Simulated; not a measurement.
# NaMoO2: which magnetic order is lowest

Does NaMoO2 prefer parallel or opposed moments?

Main program and level: unnamed code; r²SCAN with U = 0.8 eV on Mo d; plane-wave spin-polarised DFT, collinear, default PAW files, self-consistent single point.

### 1. Set-up

It takes space group R-3m (No. 166, trigonal). Conventional cell: a = 3.234 Å, b = 3.234 Å, c = 15.658 Å, α = 90.00°, β = 90.00°, γ = 120.00°. Nearest to Na lie 6 O at 2.42 Å. Mo has 6 O at 2.15 Å nearest. Nearest to O lie 3 Mo at 2.15 Å and 3 Na at 2.42 Å. Farther neighbours and most contacts between anions are not listed.

### 2. Start 1: ferro +

The first start has every moment pointing the same way.

The input, input.yaml:

```yaml
crystal:
  lattice:
    - [1.616775398, 0.9334457113, 5.2193168099]
    - [-1.616775398, 0.9334457113, 5.2193168099]
    - [0.0, -1.8668914225, 5.2193168099]
  atoms:
    - { symbol: Na, position: [0.5, 0.5, 0.5] }
    - { symbol: Mo, position: [0.0, 0.0, 0.0], spin: 2.0 }
    - { symbol: O, position: [0.26510395, 0.26510395, 0.26510395] }
    - { symbol: O, position: [0.73489605, 0.73489605, 0.73489605] }
magnetization:
  spin_polarized: true
kpoints:
  mp_grid: { grid: [10, 10, 10] }
hamiltonian:
  xc: r2scan
  hubbard: { sites: [{ species: Mo, l: d, u_eff: 0.8 }] }
scf:
  occupations: { method: fermi_dirac, width: 0.05 }
checkpoint:
  write: ground.run
  compress: false
  write_wavefunctions: false
  write_every: 100000
```

Launch:

```
$ dft run input.yaml --threads 2 --pin off --max-ram 5120MiB --backend cpu --events-out ev --progress --plain --runs-dir out
```

Numbers of over 12 decimals in the logs are rounded to 6 here.

What it wrote:

```text
basis.fft_grid_basis auto: the FFT boxes are laid along the combinations [[1, 0, -1], [0, 1, -1], [0, 0, 1]] of the cell's own vectors, 3.234, 3.234 and 5.543 Å long. The dense box has 24×24×45 points. Along the cell's own vectors, as sized, it would have 45×45×45, 3.52 times as many. Of the 12 symmetry operations that the crystal satisfies within crystal.symmetry.tolerance (time reversal apart; of a slab, those that [...]
Na: projections on atomic orbitals take those of the free atom [He] 2s2 2p6 3s1, of charge +0.00 (hamiltonian.pseudopotentials.projection_atoms); the dataset's partial waves leave at most 1.8e-8 of an orbital's norm unspanned inside its sphere
Mo: projections on atomic orbitals take those of the free atom [Ar 3d10] 4s2 4p6 4d5 5s1, of charge +0.00 (hamiltonian.pseudopotentials.projection_atoms); the dataset's partial waves leave at most 6.0e-6 of an orbital's norm unspanned inside its sphere
O: projections on atomic orbitals take those of the free atom [He] 2s2 2p4, of charge +0.00 (hamiltonian.pseudopotentials.projection_atoms); the dataset's partial waves leave at most 1.9e-8 of an orbital's norm unspanned inside its sphere
Engine: dft, aarch64-unknown-linux-gnu
Pseudopotentials: kind: paw
Pseudopotential: Na, paw, valence charge 9, recommended cutoff 500 eV (meta_gga), Na.paw
Pseudopotential: Mo, paw, valence charge 14, recommended cutoff 500 eV (meta_gga), Mo.paw
Pseudopotential: O, paw, valence charge 6, recommended cutoff 500 eV (meta_gga), O.paw
Functional definition: r2SCAN
  parameter k0 = 0.174
  parameter k1 = 0.065
  parameter a1 = 4.9479
  exchange = r2scan_x(k0 = k0, k1 = k1, a1 = a1)
  correlation = r2scan_c
Crystal: 4 atoms, lattice volume = 47.261 Å³
Basis set: ecut = 500 eV, 1189 PW (Γ), FFT grids on a1−a3, a2−a3, a3, exchange–correlation on 96×96×180 points (64 copies of the dense FFT grid, shifted against one another)
Bands: 23, of which v1, the nominal top of the filled ones, is band 18 counted from 1 (17 counted from 0)
Symmetry: 12 space group operations
Space group: R-3m (ITA 166), of the structure as read, at distance tolerance 3.6e-5 Å
Magnetic group: BNS 166.97 (UNI 1327), of the structure as read, at distance tolerance 3.6e-5 Å
k-points: 116 of 1000
Non-local potential: Na, projectors of the file, l = 0: 3, l = 1: 2, l = 2: 1
Non-local potential: Mo, projectors of the file, l = 0: 3, l = 1: 2, l = 2: 2, l = 3: 1
Non-local potential: O, projectors of the file, l = 0: 2, l = 1: 2, l = 2: 1
PAW form: soft (Blöchl's): semilocal exchange-correlation on the pseudo side does not see the compensation charge
PAW frozen core: Na, regenerated for the run's functional (the file was generated under x = pbe(κ = 0.804, μ = 0.219515), c = pbe(β = 0.066725))
PAW frozen core: Mo, regenerated for the run's functional (the file was generated under x = pbe(κ = 0.804, μ = 0.219515), c = pbe(β = 0.066725))
PAW frozen core: O, regenerated for the run's functional (the file was generated under x = pbe(κ = 0.804, μ = 0.219515), c = pbe(β = 0.066725))
PAW one-centre angular grid: Na, 302 points (default); XC on 339 of its mesh's 2595 points in the sphere
PAW one-centre angular grid: Mo, 590 points (default); XC on 160 Gauss nodes
PAW one-centre angular grid: O, 302 points (default); XC on 160 Gauss nodes
Initial density: superposition of atomic densities (chi_scale 0.1, normalization cell, long waves kept (reshape's long-wave potential 0.17 eV rms))
Starting moments: Σ|m| = 2 μB on 1 of 4 sites
Initial wavefunctions: pseudopotential atomic-orbital guess
Functional: x = r2scan, c = r2scan; τ floored in thin density (d = 2e-4 eV/Å³)
SCF iter   1: F=—  HF=-7596.082612 eV  |F-HF|=—  |Δ(HF+E_count)|=         —  Δρ=8.27e-2 (↑8.27e-2 ↓5.41e-2)  dr2=1.25e1  dr2_τ=1.75e-1  dr2_m=5.13e-1  M=1.531 μB ∫|m|=1.544 μB  β_m=0.30  ethr=3.10e-3  ⟨swp⟩=5.5  Hψ=20806  notcnv=0
preconditioner: auto → Kerker (q_TF=auto, 2.595 Å⁻¹)  [metal: Δε(μ)=0.023 eV  Ē_g=12.703 eV  σ=0.050 eV  W_gap=0.12  n_scr=16 (ndim 8)  ℏωp=23.5 eV  f_vac=0.000  D(μ)=2.95/eV (n_scr^D=28)]
spin=Collinear: Kerker preconditioning applied to the charge; magnetization (m = ρ↑ − ρ↓) channel mixes plain (no charge-response kernel on spin).
SCF iter   2: F=—  HF=-7594.808703 eV  |F-HF|=—  |Δ(HF+E_count)|=    1.27e0  Δρ=4.78e-2 (↑4.78e-2 ↓3.88e-2)  dr2=4.96e0  dr2_τ=4.07e-2  dr2_m=1.89e-1  M=1.996 μB ∫|m|=2.001 μB  β_m=0.30  ethr=3.10e-3  ⟨swp⟩=2.5  Hψ=11737  notcnv=0  defer=70  κ⁻¹=1.0e0(r=1)
SCF iter   3: F=—  HF=-7594.118019 eV  |F-HF|=—  |Δ(HF+E_count)|=   6.91e-1  Δρ=3.25e-2 (↑2.91e-2 ↓3.25e-2)  dr2=9.95e-1  dr2_τ=5.02e-2  dr2_m=2.57e-1  M=2.761 μB ∫|m|=2.766 μB  β_m=1.00  ethr=3.10e-3  ⟨swp⟩=2.3  Hψ=11051  notcnv=0  defer=81  κ⁻¹=9.7e-3(r=2)
SCF iter   4: F=—  HF=-7594.596705 eV  |F-HF|=—  |Δ(HF+E_count)|=   4.79e-1  Δρ=1.32e-2 (↑1.32e-2 ↓1.22e-2)  dr2=3.22e-1  dr2_τ=4.03e-3  dr2_m=2.89e-2  M=3.000 μB ∫|m|=3.013 μB  β_m=1.00  ethr=2.84e-3  ⟨swp⟩=2.1  Hψ=11822  notcnv=0  defer=118  κ⁻¹=5.4e-3(r=3)
SCF iter   5: F=—  HF=-7594.637004 eV  |F-HF|=—  |Δ(HF+E_count)|=   4.03e-2  Δρ=6.73e-3 (↑6.73e-3 ↓6.59e-3)  dr2=1.47e-1  dr2_τ=8.33e-4  dr2_m=7.36e-4  M=3.000 μB ∫|m|=3.017 μB  β_m=1.20  ethr=9.21e-4  ⟨swp⟩=2.2  Hψ=6816  notcnv=0  defer=121
Mixer restart at iter 5: flushing history
spin-set hold released at iteration 5 (site moments contracting): the magnetisation degrees of freedom join the quasi-Newton model from the next iteration; the mixer history was flushed
SCF iter   6: F=—  HF=-7594.667598 eV  |F-HF|=—  |Δ(HF+E_count)|=   3.06e-2  Δρ=5.32e-3 (↑5.24e-3 ↓5.32e-3)  dr2=1.15e-1  dr2_τ=4.65e-4  dr2_m=1.94e-5  M=3.000 μB ∫|m|=3.018 μB  β_m=1.20  ethr=4.19e-4  ⟨swp⟩=1.7  Hψ=6531  notcnv=0  defer=121  κ⁻¹=1.0e0(r=1)
SCF iter   7: F=—  HF=-7594.689828 eV  |F-HF|=—  |Δ(HF+E_count)|=   2.22e-2  Δρ=2.49e-3 (↑2.31e-3 ↓2.49e-3)  dr2=4.12e-2  dr2_τ=1.20e-4  dr2_m=5.31e-5  M=3.000 μB ∫|m|=3.019 μB  β_m=1.20  ethr=3.28e-4  ⟨swp⟩=3.1  Hψ=10297  notcnv=0  defer=121  κ⁻¹=1.7e-2(r=2)
SCF iter   8: F=—  HF=-7594.681042 eV  |F-HF|=—  |Δ(HF+E_count)|=   8.79e-3  Δρ=1.56e-3 (↑1.56e-3 ↓1.36e-3)  dr2=1.58e-2  dr2_τ=4.24e-5  dr2_m=2.58e-5  M=3.000 μB ∫|m|=3.019 μB  β_m=1.20  ethr=1.18e-4  ⟨swp⟩=2.0  Hψ=6157  notcnv=0  defer=123  κ⁻¹=1.2e-2(r=3)
SCF iter   9: F=—  HF=-7594.679849 eV  |F-HF|=—  |Δ(HF+E_count)|=   1.19e-3  Δρ=9.96e-4 (↑8.48e-4 ↓9.96e-4)  dr2=2.76e-3  dr2_τ=1.55e-5  dr2_m=1.54e-5  M=3.000 μB ∫|m|=3.019 μB  β_m=1.20  ethr=4.52e-5  ⟨swp⟩=2.1  Hψ=8870  notcnv=0  defer=127  κ⁻¹=7.8e-3(r=4)
SCF iter  10: F=—  HF=-7594.680356 eV  |F-HF|=—  |Δ(HF+E_count)|=   5.07e-4  Δρ=4.94e-4 (↑4.94e-4 ↓4.12e-4)  dr2=4.16e-4  dr2_τ=5.65e-6  dr2_m=1.37e-5  M=3.000 μB ∫|m|=3.019 μB  β_m=1.20  ethr=7.90e-6  ⟨swp⟩=2.0  Hψ=6668  notcnv=0  defer=127  κ⁻¹=4.0e-3(r=5)
SCF iter  11: F=—  HF=-7594.680407 eV  |F-HF|=—  |Δ(HF+E_count)|=   5.05e-5  Δρ=3.23e-4 (↑3.19e-4 ↓3.23e-4)  dr2=1.66e-4  dr2_τ=2.23e-6  dr2_m=2.67e-7  M=3.000 μB ∫|m|=3.019 μB  β_m=1.20  ethr=1.19e-6  ⟨swp⟩=2.4  Hψ=7001  notcnv=0  defer=127  κ⁻¹=4.5e-4(r=6)
SCF iter  12: F=—  HF=-7594.680439 eV  |F-HF|=—  |Δ(HF+E_count)|=   3.29e-5  Δρ=1.77e-4 (↑1.74e-4 ↓1.77e-4)  dr2=5.83e-5  dr2_τ=6.74e-7  dr2_m=2.53e-7  M=3.000 μB ∫|m|=3.019 μB  β_m=1.20  ethr=4.73e-7  ⟨swp⟩=2.0  Hψ=7574  notcnv=0  defer=127  κ⁻¹=2.1e-4(r=7)
SCF iter  13: F=—  HF=-7594.680458 eV  |F-HF|=—  |Δ(HF+E_count)|=   1.85e-5  Δρ=9.61e-5 (↑9.61e-5 ↓9.00e-5)  dr2=9.49e-6  dr2_τ=1.39e-7  dr2_m=1.08e-7  M=3.000 μB ∫|m|=3.019 μB  β_m=1.20  ethr=1.67e-7  ⟨swp⟩=2.5  Hψ=9124  notcnv=0  defer=127  κ⁻¹=3.2e-5(r=8)
SCF iter  14: F=—  HF=-7594.680460 eV  |F-HF|=—  |Δ(HF+E_count)|=   2.45e-6  Δρ=5.09e-5 (↑4.47e-5 ↓5.09e-5)  dr2=2.51e-6  dr2_τ=5.30e-8  dr2_m=3.57e-8  M=3.000 μB ∫|m|=3.019 μB  β_m=1.20  ethr=2.71e-8  ⟨swp⟩=2.0  Hψ=6838  notcnv=0  defer=127  κ⁻¹=1.5e-5(r=8)
SCF iter  15: F=—  HF=-7594.680462 eV  |F-HF|=—  |Δ(HF+E_count)|=   1.31e-6  Δρ=2.88e-5 (↑2.71e-5 ↓2.88e-5)  dr2=7.93e-7  dr2_τ=1.90e-8  dr2_m=3.02e-9  M=3.000 μB ∫|m|=3.019 μB  β_m=1.20  ethr=7.18e-9  ⟨swp⟩=2.0  Hψ=7466  notcnv=0  defer=127  κ⁻¹=1.5e-5(r=8)
SCF iter  16: F=—  HF=-7594.680462 eV  |F-HF|=—  |Δ(HF+E_count)|=   5.12e-7  Δρ=1.51e-5 (↑1.51e-5 ↓1.44e-5)  dr2=2.29e-7  dr2_τ=5.72e-9  dr2_m=3.18e-9  M=3.000 μB ∫|m|=3.019 μB  β_m=1.20  ethr=2.27e-9  ⟨swp⟩=2.0  Hψ=9104  notcnv=0  defer=127  κ⁻¹=8.6e-6(r=8)
SCF iter  17: F=-7594.680462 eV  HF=-7594.680462 eV  |F-HF|=9.92e-9  |Δ(HF+E_count)|=   5.73e-8  Δρ=4.88e-6 (↑4.33e-6 ↓4.88e-6)  dr2=2.75e-8  dr2_τ=6.32e-10  dr2_m=5.70e-10  M=3.000 μB ∫|m|=3.019 μB  ethr=2.86e-10  ⟨swp⟩=2.0  Hψ=10324  notcnv=0
SCF 1 converged in 17 iterations: F = -7594.680462 eV  dr2 = 2.75e-8
  greatest PAW one-centre occupation: 1.000 electrons in one spin orbital (limit 2), on the Na atom at site 0 (counted from 0), in its partial waves of l = 0
this state was not tested for a lower state beside it, because the mixer in use, unlike msr1, does not test its closes by its own steps (another_mixer; see scf.mixing.algorithm and scf.lower_state_search)
SCF converged after 17 iterations
Magnetization: 3.0000 μB (19.0000 up, 16.0000 down)
Absolute magnetization: 3.0196 μB (∫|ρ↑−ρ↓|, with the PAW one-centre terms)
Spin contamination: 0.0078 ħ² per cell (⟨S²⟩ above its minimum at these occupations)
Per-site moments (μB) at R_I (Å): [(-6.10425645482034e-5, 0.998639), (1.772584, 0.887270), (0.117637, 0.887270), (0.117637, 0.887270)]
Free energy (F): -7594.680462 eV
Harris-Foulkes:  -7594.680462 eV  (|F-HF|=9.92e-9)
Internal energy: -7594.680462 eV  (E = F + TS)
E sigma→0 (E₀):  -7594.680462 eV
Entropy (-TS):   -0.000000 eV (-0.000 meV/atom)
Fermi energy:    12.085331 eV
--- Per-component energies (eV) ---
  E_band       = -344.588938
  E_kinetic    = 916.035563
  E_local      = -2791.246405  (includes V_loc(G=0)·N_el)
  E_nonlocal   = 356.598702
  E_hartree    = 967.875007
  E_xc         = -363.137018
  E_vxc        = -523.327022  (∫ρ·V_xc dr)
  E_hubbard    = 0.463658  (on-site DFT+U / exact-exchange correction)
  E_vhub       = -0.861529  (the Hubbard potential's part of the band-sum identity)
  E_paw        = -3806.160315  (= ΣΔE_a)
  E_vpaw       = -272.634556  (= ΣTr[D̂ρ^β])
  E_aug_tail   = 0.001943  (compensation charges beyond the density's cutoff)
  E_vtau       = 35.097330  (kinetic-family band-sum trace: ∫τ·v_τ [+ j·A + Jᵃ·Aᵃ] dr)
  E_ewald      = -2874.800245
  E_core_change = -0.311353  (= ΣΔE_core)
  E_smearing   = -0.000000  (= −TS)
  E_closure    = -0.000000  (closes the sum)
  Σ components = -7594.680462   (vs F -7594.680462, Δ=0.00e0)
Occupation matrices written to <dir>
```

The job ended after 22 s (2 threads of Arm Neoverse V2, shared host; peak memory 0.64 GiB).

In the SCF lines HF is the Harris–Foulkes energy and dr2 the Hartree energy of the density residual, in eV; the loop may stop once dr2 is under the threshold and the program's other checks hold. Hψ counts applications of the Hamiltonian.

Site moment by atom:

| atom | site moment (μB) |
| --- | --- |
| Na1 | 0.00 |
| Mo2 | 1.77 |
| O3 | 0.12 |
| O4 | 0.12 |

The run ends ferromagnetic, with moments up to 1.77 μB.

### 3. Start 2: antiferro q=(1/2,1/2,1/2) +−

Wavevectors q are in fractions of the reciprocal vectors of the first cell as typed.

Now an order with opposed moments, at the same cutoff and smearing.

To compare like with like, the orbital state of the lowest run so far is carried over.

This order needs a doubled cell of 8 atoms.

The input, input.yaml:

```yaml
crystal:
  lattice:
    - [3.233550796, 1.8668914226, 10.4386336198]
    - [0.0, 1.8668914226, 10.4386336198]
    - [1.616775398, -0.9334457112, 10.4386336198]
  atoms:
    - { symbol: Na, position: [0.75, 0.5, 0.5] }
    - { symbol: Na, position: [0.25, 0.5, 0.5] }
    - { symbol: Mo, position: [0.0, 0.0, 0.0], spin: 2.0 }
    - { symbol: Mo, position: [0.5, 0.0, 0.0], spin: -2.0 }
    - { symbol: O, position: [0.867448025, 0.26510395, 0.26510395] }
    - { symbol: O, position: [0.367448025, 0.26510395, 0.26510395] }
    - { symbol: O, position: [0.632551975, 0.73489605, 0.73489605] }
    - { symbol: O, position: [0.132551975, 0.73489605, 0.73489605] }
magnetization:
  spin_polarized: true
kpoints:
  mp_grid: { grid: [5, 10, 10] }
hamiltonian:
  xc: r2scan
  hubbard:
    occupation_matrices:
      a1_more:
        matrix:
          - [0.9849, 0.0, 0.0, 0.0, 0.0]
          - [0.0, 0.5921, 0.0, 0.0, 0.3371]
          - [0.0, 0.0, 0.5921, 0.3371, 0.0]
          - [0.0, 0.0, 0.3371, 0.7092, 0.0]
          - [0.0, 0.3371, 0.0, 0.0, 0.7092]
      a1_less:
        matrix:
          - [0.1147, 0.0, 0.0, 0.0, 0.0]
          - [0.0, 0.1997, 0.0, 0.0, -0.0704]
          - [0.0, 0.0, 0.1997, -0.0704, 0.0]
          - [0.0, 0.0, -0.0704, 0.1853, 0.0]
          - [0.0, -0.0704, 0.0, 0.0, 0.1853]
    sites:
      - { site: 2, l: d, u_eff: 0.8, starting_ns: [{ spin: up, occupation_matrix: a1_more }, { spin: down, occupation_matrix: a1_less }] }
      - { site: 3, l: d, u_eff: 0.8, starting_ns: [{ spin: up, occupation_matrix: a1_less }, { spin: down, occupation_matrix: a1_more }] }
scf:
  occupations: { method: fermi_dirac, width: 0.05 }
  lower_state_search: "off"
checkpoint:
  write: ground.run
  compress: false
  write_wavefunctions: false
  write_every: 100000
```

What it wrote:

```text
[...]
Crystal: 8 atoms, lattice volume = 94.522 Å³
Basis set: ecut = 500 eV, 2373 PW (Γ), FFT grids on a1−a3, a2−a3, a3, exchange–correlation on 96×96×320 points (64 copies of the dense FFT grid, shifted against one another)
Bands: 45, of which v1, the nominal top of the filled ones, is band 35 counted from 1 (34 counted from 0)
Symmetry: 12 space group operations
[...]
k-points: 58 of 500
[...]
Starting moments: Σ|m| = 4 μB on 2 of 8 sites
Starting magnetic order: antiferromagnet; a translation exchanges its spin sublattices: spin-degenerate at every k-point
[...]
SCF iter   1: F=-15172.766169 eV  HF=-15192.368174 eV  |F-HF|=1.96e1  |Δ(HF+E_count)|=         —  Δρ=6.77e-2 (↑6.77e-2 ↓6.77e-2)  dr2=2.38e1  dr2_τ=3.29e-1  dr2_m=8.46e-1  M=0.000 μB ∫|m|=3.815 μB  β_m=0.30  ethr=3.10e-3  ⟨swp⟩=5.9  Hψ=8967  notcnv=0  defer=8
[...]
SCF iter  16: F=-15189.366237 eV  HF=-15189.366237 eV  |F-HF|=1.77e-8  |Δ(HF+E_count)|=   4.26e-8  Δρ=3.38e-6 (↑3.38e-6 ↓3.38e-6)  dr2=1.38e-8  dr2_τ=4.51e-10  dr2_m=5.87e-9  M=0.000 μB ∫|m|=6.016 μB  ethr=1.43e-10  ⟨swp⟩=3.0  Hψ=4988  notcnv=0
SCF 1 converged in 16 iterations: F = -15189.366237 eV  dr2 = 1.38e-8
[...]
SCF converged after 16 iterations
Magnetization: 0.0000 μB (35.0000 up, 35.0000 down)
Absolute magnetization: 6.0174 μB (∫|ρ↑−ρ↓|, with the PAW one-centre terms)
[...]
Per-site moments (μB) at R_I (Å): [(-3.169718342801052e-16, 0.998639), (-2.7096120184527774e-16, 0.998639), (1.771321, 0.887270), (-1.771321, 0.887270), (-0.116669, 0.887270), (0.116669, 0.887270), (0.116669, 0.887270), (-0.116669, 0.887270)]
Free energy (F): -15189.366237 eV
[...]
Internal energy: -15189.366237 eV  (E = F + TS)
E sigma→0 (E₀):  -15189.366237 eV
Entropy (-TS):   -0.000000 eV (-0.000 meV/atom)
Fermi energy:    12.135127 eV
[...]
--- Specified on-site occupations, and those of the state reported ---
  electrons in the specified blocks: 8.9444 specified, 8.9459 found
  site 3 (l=d) ↑: largest change of an orbital's occupation 0.0009; electrons 0.8847 specified, 0.8862 found; spectral distance 0.0010
  site 2 (l=d) ↓: largest change of an orbital's occupation 0.0009; electrons 0.8847 specified, 0.8862 found; spectral distance 0.0010
[...]
Occupation matrices written to <dir>
```

Run time: 25 s. Hardware: 2 threads; peak memory 0.91 GiB; 47 s of CPU time.

Site moment by atom:

| atom | site moment (μB) |
| --- | --- |
| Na1 | 0.00 |
| Na2 | 0.00 |
| Mo3 | 1.77 |
| Mo4 | -1.77 |
| O5 | -0.12 |
| O6 | 0.12 |
| O7 | 0.12 |
| O8 | -0.12 |

The run ends antiferromagnetic, with moments up to 1.77 μB, 0.664 meV an atom below the first run in free energy.

### 4. Order 3, typed as antiferro q=(0,0,1/2) +−

The density is converged from the given moments; the state reached depends on that start.

The shells start from the occupation matrices of the lowest run so far, in the hope that the orders share one orbital state.

The cell is doubled to 8 atoms to hold this order.

This run holds the same structure in another cell (a 11.086 → 5.543 Å, b 10.604 → 5.543 Å, c 10.604 → 11.086 Å, α 17.5 → 33.9°, β 17.0 → 33.9°, γ 17.0 → 33.9°).

The input, input.yaml:

```yaml
crystal:
  lattice:
    - [1.616775398, 0.9334457113, 5.2193168099]
    - [-1.616775398, 0.9334457113, 5.2193168099]
    - [0.0, -3.733782845, 10.4386336198]
  atoms:
    - { symbol: Na, position: [0.5, 0.5, 0.25] }
    - { symbol: Na, position: [0.5, 0.5, 0.75] }
    - { symbol: Mo, position: [0.0, 0.0, 0.0], spin: 2.0 }
    - { symbol: Mo, position: [0.0, 0.0, 0.5], spin: -2.0 }
    - { symbol: O, position: [0.26510395, 0.26510395, 0.132551975] }
    - { symbol: O, position: [0.26510395, 0.26510395, 0.632551975] }
    - { symbol: O, position: [0.73489605, 0.73489605, 0.367448025] }
    - { symbol: O, position: [0.73489605, 0.73489605, 0.867448025] }
magnetization:
  spin_polarized: true
kpoints:
  mp_grid: { grid: [10, 10, 5] }
hamiltonian:
  xc: r2scan
  hubbard:
    occupation_matrices:
      a1_more:
        matrix:
          - [0.9846, 0.0, 0.0, 0.0, 0.0]
          - [0.0, 0.5919, 0.0, 0.0, 0.3371]
          - [0.0, 0.0, 0.5919, 0.3371, 0.0]
          - [0.0, 0.0, 0.3371, 0.7092, 0.0]
          - [0.0, 0.3371, 0.0, 0.0, 0.7092]
      a1_less:
        matrix:
          - [0.1156, 0.0, 0.0, 0.0, 0.0]
          - [0.0, 0.1997, 0.0, 0.0, -0.0703]
          - [0.0, 0.0, 0.1997, -0.0703, 0.0]
          - [0.0, 0.0, -0.0703, 0.1856, 0.0]
          - [0.0, -0.0703, 0.0, 0.0, 0.1856]
    sites:
      - { site: 2, l: d, u_eff: 0.8, starting_ns: [{ spin: up, occupation_matrix: a1_more }, { spin: down, occupation_matrix: a1_less }] }
      - { site: 3, l: d, u_eff: 0.8, starting_ns: [{ spin: up, occupation_matrix: a1_less }, { spin: down, occupation_matrix: a1_more }] }
scf:
  occupations: { method: fermi_dirac, width: 0.05 }
  lower_state_search: "off"
checkpoint:
  write: ground.run
  compress: false
  write_wavefunctions: false
  write_every: 100000
```

What it wrote:

```text
[...]
Crystal: 8 atoms, lattice volume = 94.522 Å³
Basis set: ecut = 500 eV, 2397 PW (Γ), FFT grids on a1−a2, a2, −a1−a2+a3, exchange–correlation on 96×180×180 points (64 copies of the dense FFT grid, shifted against one another)
Bands: 45, of which v1, the nominal top of the filled ones, is band 35 counted from 1 (34 counted from 0)
Symmetry: 4 space group operations
[...]
Free energy (F): -15189.589859 eV
[...]
Internal energy: -15189.589859 eV  (E = F + TS)
E sigma→0 (E₀):  -15189.589859 eV
Fermi energy:    12.186926 eV
[...]
--- Specified on-site occupations, and those of the state reported ---
  electrons in the specified blocks: 8.9460 specified, 8.9550 found
[...]
Occupation matrices written to <dir>
[key lines of the parts left out:]
SCF converged after 14 iterations
Magnetization: 0.0000 μB (35.0000 up, 35.0000 down)
```

Run time: 92 s. Hardware: 2 threads; peak memory 1.5 GiB.

Site moment by atom:

| atom | site moment (μB) |
| --- | --- |
| Na1 | 0.00 |
| Na2 | 0.00 |
| Mo3 | 1.70 |
| Mo4 | -1.70 |
| O5 | 0.04 |
| O6 | -0.04 |
| O7 | -0.04 |
| O8 | 0.04 |

The run ends antiferromagnetic, with moments up to 1.70 μB, 28.6 meV an atom below the first run in free energy.

(Part 1 of 2 ends here.)

[Logs and program files are shortened in this print: banners, set-up blocks, solver, clock and traceback lines can be left out without a mark of their own.]

[Logs are printed without paths, hosts, clocks, repeated set-up lines and the standing remarks that a program may print on its own settings, such as how far it seeks lower states.]

[Hosts, paths, dates, database ids (printed as entryN), source tags and the programs' standing remarks are cut or masked in the printed files.]

[Where a cell is said to come from a database of computed structures, the database is the Materials Project.]
